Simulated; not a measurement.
# Cost against accuracy in the optics of AlP

Aim: to see which settings the spectrum of AlP depends on, and what each costs. The cell comes from an older database entry, whose edges can differ from later determinations, mostly by under a per cent.

Method: DFT, PBE, plane-wave PAW, default files, scalar-relativistic, independent-particle optical response without local fields.

The database entry behind the starting cell differs from later determinations by our own check (0.1 to 0.3 % short, probably kX units), so it need not match the best structure at ambient conditions.

## 1. Set-up

The structure is cubic, space group F-43m (No. 216). The conventional cell has a = 5.451 Å, b = 5.451 Å, c = 5.451 Å, α = 90.00°, β = 90.00°, γ = 90.00°. Nearest to P lie 4 Al at 2.36 Å. Al has 4 P at 2.36 Å nearest. Farther neighbours are not listed.

## 2. Spectrum

The spectrum is a sum over vertical transitions between filled and empty bands at the fixed density, so many empty bands are needed.

Contents of input.yaml:

```yaml
crystal:
  lattice:
    - [0.0, 2.7255, 2.7255]
    - [2.7255, 0.0, 2.7255]
    - [2.7255, 2.7255, 0.0]
  atoms:
    - { symbol: P, position: [0.75, 0.75, 0.75] }
    - { symbol: Al, position: [0.0, 0.0, 0.0] }
kpoints:
  mp_grid: { grid: [8, 8, 8] }
scf:
  occupations: { method: fixed }
hamiltonian:
  xc: pbe
  pseudopotentials: { kind: paw }
output:
  optics:
    e_range: [0, 14]
    de: 0.05
    sigma: 0.1
    nscf_kmesh: { grid: [8, 8, 8] }
    bands: { spectra_wanted_up_to: 14 }
```

Command:

```sh
$ dft run input.yaml --threads 4 --pin off --max-ram 8192MiB --backend cpu --events-out ev --progress --plain --runs-dir out
```

Numbers of over 12 decimals in the logs are rounded to 6 here.

Output:

```text
[...]
Crystal: 2 atoms, lattice volume = 40.492 Å³
Basis set: ecut = 420 eV, 749 PW (Γ)
Bands: 8, of which v1, the nominal top of the filled ones, is band 4 counted from 1 (3 counted from 0)
[...]
Space group: F-43m (ITA 216), of the structure as read, at distance tolerance 3.4e-5 Å
k-points: 29 of 512 (time reversal used)
[...]
preconditioner: auto → none  [insulator: Δε(μ)=1.557 eV  Ē_g=9.995 eV  n_scr=8 (ndim 8)  ℏωp=16.5 eV  f_vac=0.000  ε∞_Penn≈3.7]
[...]
SCF 1 converged in 8 iterations: F = -1294.432644 eV  dr2 = 4.75e-13
[...]
SCF converged after 8 iterations
Free energy (F): -1294.432644 eV
[...]
Fermi energy:    5.092604 eV
[...]
(head of the table of spectra)
# eps_inf(xx yy zz) = 8.702217 8.702217 8.702217
# eps_inf_bands = all
# eps_inf_summed_bands(xx yy zz) = 8.690940 8.690940 8.690940
# eps_inf_completed(xx yy zz) = 8.702217 8.702217 8.702217
# k_sum = mesh_cells
# eps2_relative_error = 0.0020
# eps_inf_relative_error = 0.0037
# f_sum_n_eff(xx yy zz) = 6.976136 6.976136 6.976136 of n_electrons = 8.000000
# f_sum_n_eff_momentum_only(xx yy zz) = 8.257346 8.257346 8.257346
# n_bands = 17
# n_bands_set_by = photon_energy
# valid_up_to_ev = 18.435608
# evaluated_top_ev = 35.800000
# all_electron_strengths = true
# band_completion = completed
# lanczos_steps = 8
# wanted_up_to_ev = 14.000000
# change_inside_cells = 0.0002 (estimated)
```

The job ended after 2.6 s (4 threads of Arm Neoverse V1, shared host; peak memory 0.41 GiB).

Read-outs, printed or worked out from the files:

```
electronic dielectric constant ε∞, mean over x, y and z (by symmetry where fewer were run)                                                          : 8.702
absorption onset, first axis (α over 10⁴ cm⁻¹, or the direct gap if that lies higher)                                                               : 3.413 eV
main peak of Im epsilon, first axis                                                                                                                 : 4.537 eV
photocurrent from vertical transitions in a film 500 nm thick on a perfect mirror (two passes), AM1.5G, no front reflection, all carriers collected : 0.6005 mA/cm²
least direct gap on the mesh                                                                                                                        : 3.350 eV
bands summed                                                                                                                                        : 17
spectra valid up to                                                                                                                                 : 18.44 eV
program's estimate of the k-sum error in Im epsilon                                                                                                 : 0.2 %
electrons in the f-sum                                                                                                                              : 6.976
```

The Im ε, any direction has structure finer than the step of the table below, so its rows give means over 0.5 eV, whole bins alone (the curve runs from 0 to 14 eV). Peaks (eV: height): 4.55: 40.3, 5.55: 18.9.

The Im ε, any direction by photon energy; means over each step:

| photon energy (eV) | Im ε, any direction |
| --- | --- |
| 3.0 | 9.1e-4 |
| 3.5 | 1.97 |
| 4.0 | 16.9 |
| 4.5 | 33.8 |
| 5.0 | 16.8 |
| 5.5 | 15.4 |
| 6.0 | 10.2 |
| 6.5 | 7.13 |
| 7.0 | 5.17 |
| 7.5 | 3.92 |
| 8.0 | 3.15 |
| 8.5 | 2.43 |
| 9.0 | 2.06 |
| 9.5 | 1.52 |
| 10.0 | 1.25 |
| 10.5 | 1.000 |
| 11.0 | 0.732 |
| 11.5 | 0.557 |
| 12.0 | 0.515 |
| 12.5 | 0.450 |
| 13.0 | 0.358 |
| 13.5 | 0.300 |

## 3. Scissors of 0.4 eV

The gap is opened by hand; the transitions move up and the static response falls.

Edit input.yaml of step 2 so:

```diff
@@ -20,2 +20,3 @@
     sigma: 0.1
+    scissors: 0.4
     nscf_kmesh: { grid: [8, 8, 8] }
```

Output:

```text
[...]
Crystal: 2 atoms, lattice volume = 40.492 Å³
Basis set: ecut = 420 eV, 749 PW (Γ)
Bands: 8, of which v1, the nominal top of the filled ones, is band 4 counted from 1 (3 counted from 0)
[...]
k-points: 29 of 512 (time reversal used)
[...]
SCF 1 converged in 8 iterations: F = -1294.432644 eV  dr2 = 4.75e-13
[...]
SCF converged after 8 iterations
Free energy (F): -1294.432644 eV
[...]
Fermi energy:    5.092604 eV
[...]
(head of the table of spectra)
# eps_inf(xx yy zz) = 8.131614 8.131614 8.131614
# eps_inf_bands = all
# eps_inf_summed_bands(xx yy zz) = 8.120484 8.120484 8.120484
# eps_inf_completed(xx yy zz) = 8.131614 8.131614 8.131614
# k_sum = mesh_cells
# eps2_relative_error = 0.0020
# eps_inf_relative_error = 0.0038
# f_sum_n_eff(xx yy zz) = 6.976136 6.976136 6.976136 of n_electrons = 8.000000
# f_sum_n_eff_momentum_only(xx yy zz) = 8.257346 8.257346 8.257346
# n_bands = 17
# n_bands_set_by = photon_energy
# valid_up_to_ev = 18.835608
# evaluated_top_ev = 36.200000
# all_electron_strengths = true
# band_completion = completed
# lanczos_steps = 7
# wanted_up_to_ev = 14.000000
# change_inside_cells = 0.0001 (estimated)
```

Run time: 2.6 s. Hardware: 4 threads; peak memory 0.41 GiB; 8.8 s of CPU time.

This step gave:

| Property | Result |
| --- | --- |
| electronic dielectric constant ε∞, mean over x, y and z (by symmetry where fewer were run) | 8.132 |
| absorption onset, first axis (α over 10⁴ cm⁻¹, or the direct gap if that lies higher) | 3.803 eV |
| main peak of Im epsilon, first axis | 4.937 eV |
| least direct gap on the mesh | 3.750 eV |
| spectra valid up to | 18.84 eV |

The Im ε has structure finer than the step of the table below, so its rows give means over 0.5 eV, whole bins alone (the curve runs from 0 to 14 eV). Peaks (eV: height): base run 4.55: 40.3, 5.55: 18.9; scissors of 0.4 eV 4.95: 40.3, 5.95: 18.9.

The runs together. Im ε against photon energy; means over each step:

```
photon energy (eV)  base run  scissors of 0.4 eV
               3.0    9.1e-4                   0
               3.5      1.97              0.0118
               4.0      16.9                4.04
               4.5      33.8                20.6
               5.0      16.8                32.6
               5.5      15.4                14.7
               6.0      10.2                15.4
               6.5      7.13                9.30
               7.0      5.17                6.64
               7.5      3.92                4.88
               8.0      3.15                3.77
               8.5      2.43                2.97
               9.0      2.06                2.38
               9.5      1.52                1.92
              10.0      1.25                1.46
              10.5     1.000                1.21
              11.0     0.732               0.943
              11.5     0.557               0.687
              12.0     0.515               0.544
              12.5     0.450               0.501
              13.0     0.358               0.436
              13.5     0.300               0.342
```

ε∞ goes from 8.70 to 8.13, the least direct gap goes from 3.35 to 3.75 eV, the onset goes from 3.41 to 3.80 eV and the main peak goes from 4.54 to 4.94 eV, at about the same cost.

## 4. Scissors of 0.8 eV

Edit input.yaml of step 3 so:

```diff
@@ -20,3 +20,3 @@
     sigma: 0.1
-    scissors: 0.4
+    scissors: 0.8
     nscf_kmesh: { grid: [8, 8, 8] }
```

Output:

```text
[...]
Crystal: 2 atoms, lattice volume = 40.492 Å³
Basis set: ecut = 420 eV, 749 PW (Γ)
Bands: 8, of which v1, the nominal top of the filled ones, is band 4 counted from 1 (3 counted from 0)
[...]
k-points: 29 of 512 (time reversal used)
[...]
SCF 1 converged in 8 iterations: F = -1294.432644 eV  dr2 = 4.75e-13
[...]
SCF converged after 8 iterations
Free energy (F): -1294.432644 eV
[...]
Fermi energy:    5.092604 eV
[...]
(head of the table of spectra)
# eps_inf(xx yy zz) = 7.642587 7.642587 7.642587
# eps_inf_bands = all
# eps_inf_summed_bands(xx yy zz) = 7.630370 7.630370 7.630370
# eps_inf_completed(xx yy zz) = 7.642587 7.642587 7.642587
# k_sum = mesh_cells
# eps2_relative_error = 0.0020
# eps_inf_relative_error = 0.0038
# f_sum_n_eff(xx yy zz) = 6.957448 6.957448 6.957448 of n_electrons = 8.000000
# f_sum_n_eff_momentum_only(xx yy zz) = 8.223505 8.223505 8.223505
# n_bands = 16
# n_bands_set_by = photon_energy
# valid_up_to_ev = 19.094914
# evaluated_top_ev = 36.600000
# all_electron_strengths = true
# band_completion = completed
# lanczos_steps = 7
# wanted_up_to_ev = 14.000000
# change_inside_cells = 0.0001 (estimated)
```

The job ended after 2.5 s (4 threads; peak memory 0.41 GiB).

This step gave:

```
electronic dielectric constant ε∞, mean over x, y and z (by symmetry where fewer were run) : 7.643
absorption onset, first axis (α over 10⁴ cm⁻¹, or the direct gap if that lies higher)      : 4.193 eV
main peak of Im epsilon, first axis                                                        : 5.337 eV
least direct gap on the mesh                                                               : 4.150 eV
bands summed                                                                               : 16
spectra valid up to                                                                        : 19.09 eV
electrons in the f-sum                                                                     : 6.957
```

The Im ε has structure finer than the step of the table below, so its rows give means over 0.5 eV, whole bins alone (the curve runs from 0 to 14 eV). Peaks (eV: height): base run 4.55: 40.3, 5.55: 18.9; scissors of 0.8 eV 5.35: 40.3, 6.35: 18.9.

The runs together. The Im ε by photon energy; means over each step:

| photon energy (eV) | base run | scissors of 0.8 eV |
| --- | --- | --- |
| 3.0 | 9.1e-4 | 0 |
| 3.5 | 1.97 | 0 |
| 4.0 | 16.9 | 0.0568 |
| 4.5 | 33.8 | 6.78 |
| 5.0 | 16.8 | 24.6 |
| 5.5 | 15.4 | 29.5 |
| 6.0 | 10.2 | 13.9 |
| 6.5 | 7.13 | 14.8 |
| 7.0 | 5.17 | 8.63 |
| 7.5 | 3.92 | 6.20 |
| 8.0 | 3.15 | 4.61 |
| 8.5 | 2.43 | 3.62 |
| 9.0 | 2.06 | 2.78 |
| 9.5 | 1.52 | 2.33 |
| 10.0 | 1.25 | 1.79 |
| 10.5 | 1.000 | 1.40 |
| 11.0 | 0.732 | 1.16 |
| 11.5 | 0.557 | 0.886 |
| 12.0 | 0.515 | 0.646 |
| 12.5 | 0.450 | 0.536 |
| 13.0 | 0.358 | 0.486 |
| 13.5 | 0.300 | 0.419 |

ε∞ goes from 8.70 to 7.64, the least direct gap goes from 3.35 to 4.15 eV, the onset goes from 3.41 to 4.19 eV and the main peak goes from 4.54 to 5.34 eV, at about the same cost.

## 5. Scissors of 1.2 eV

A scissors shift moves all empty bands up rigidly, as a cheap stand-in for the quasiparticle correction.

Edit input.yaml of step 4 so:

```diff
@@ -20,3 +20,3 @@
     sigma: 0.1
-    scissors: 0.8
+    scissors: 1.2
     nscf_kmesh: { grid: [8, 8, 8] }
```

Output:

```text
[...]
Crystal: 2 atoms, lattice volume = 40.492 Å³
Basis set: ecut = 420 eV, 749 PW (Γ)
Bands: 8, of which v1, the nominal top of the filled ones, is band 4 counted from 1 (3 counted from 0)
[...]
k-points: 29 of 512 (time reversal used)
[...]
SCF 1 converged in 8 iterations: F = -1294.432644 eV  dr2 = 4.75e-13
[...]
SCF converged after 8 iterations
Free energy (F): -1294.432644 eV
[...]
Fermi energy:    5.092604 eV
[...]
(head of the table of spectra)
# eps_inf(xx yy zz) = 7.218292 7.218292 7.218292
# eps_inf_bands = all
# eps_inf_summed_bands(xx yy zz) = 7.206204 7.206204 7.206204
# eps_inf_completed(xx yy zz) = 7.218292 7.218292 7.218292
# k_sum = mesh_cells
# eps2_relative_error = 0.0020
# eps_inf_relative_error = 0.0038
# f_sum_n_eff(xx yy zz) = 6.957448 6.957448 6.957448 of n_electrons = 8.000000
# f_sum_n_eff_momentum_only(xx yy zz) = 8.223505 8.223505 8.223505
# n_bands = 16
# n_bands_set_by = photon_energy
# valid_up_to_ev = 19.494914
# evaluated_top_ev = 37.000000
# all_electron_strengths = true
# band_completion = completed
# lanczos_steps = 7
# wanted_up_to_ev = 14.000000
# change_inside_cells = 0.0001 (estimated)
```

Wall time 2.5 s (4 threads); peak memory 0.41 GiB.

Read-outs, printed or worked out from the files:

| Property | Result |
| --- | --- |
| electronic dielectric constant ε∞, mean over x, y and z (by symmetry where fewer were run) | 7.218 |
| absorption onset, first axis (α over 10⁴ cm⁻¹, or the direct gap if that lies higher) | 4.584 eV |
| main peak of Im epsilon, first axis | 5.737 eV |
| least direct gap on the mesh | 4.550 eV |
| spectra valid up to | 19.49 eV |

The Im ε has structure finer than the step of the table below, so its rows give means over 0.5 eV, whole bins alone (the curve runs from 0 to 14 eV). Peaks (eV: height): base run 4.55: 40.3, 5.55: 18.9; scissors of 1.2 eV 5.75: 40.3, 6.75: 18.9.

The runs together. Im ε against photon energy; means over each step:

```csv
photon energy (eV),base run,scissors of 1.2 eV
3.0,9.1e-4,0
3.5,1.97,0
4.0,16.9,0
4.5,33.8,0.197
5.0,16.8,9.99
5.5,15.4,29.1
6.0,10.2,24.8
6.5,7.13,14.3
7.0,5.17,13.2
7.5,3.92,8.08
8.0,3.15,5.82
8.5,2.43,4.35
9.0,2.06,3.48
9.5,1.52,2.63
10.0,1.25,2.27
10.5,1.000,1.68
11.0,0.732,1.35
11.5,0.557,1.11
12.0,0.515,0.832
12.5,0.450,0.609
13.0,0.358,0.531
13.5,0.300,0.472
```

ε∞ goes from 8.70 to 7.22, the least direct gap goes from 3.35 to 4.55 eV, the onset goes from 3.41 to 4.58 eV and the main peak goes from 4.54 to 5.74 eV, at about the same cost.

(Part 1 of 2 ends here.)

[Logs are printed without paths, hosts, clocks, repeated set-up lines and the standing remarks that a program may print on its own settings, such as how far it seeks lower states.]

[Hosts, paths, dates, database ids (printed as entryN), source tags and the programs' standing remarks are cut or masked in the printed files.]
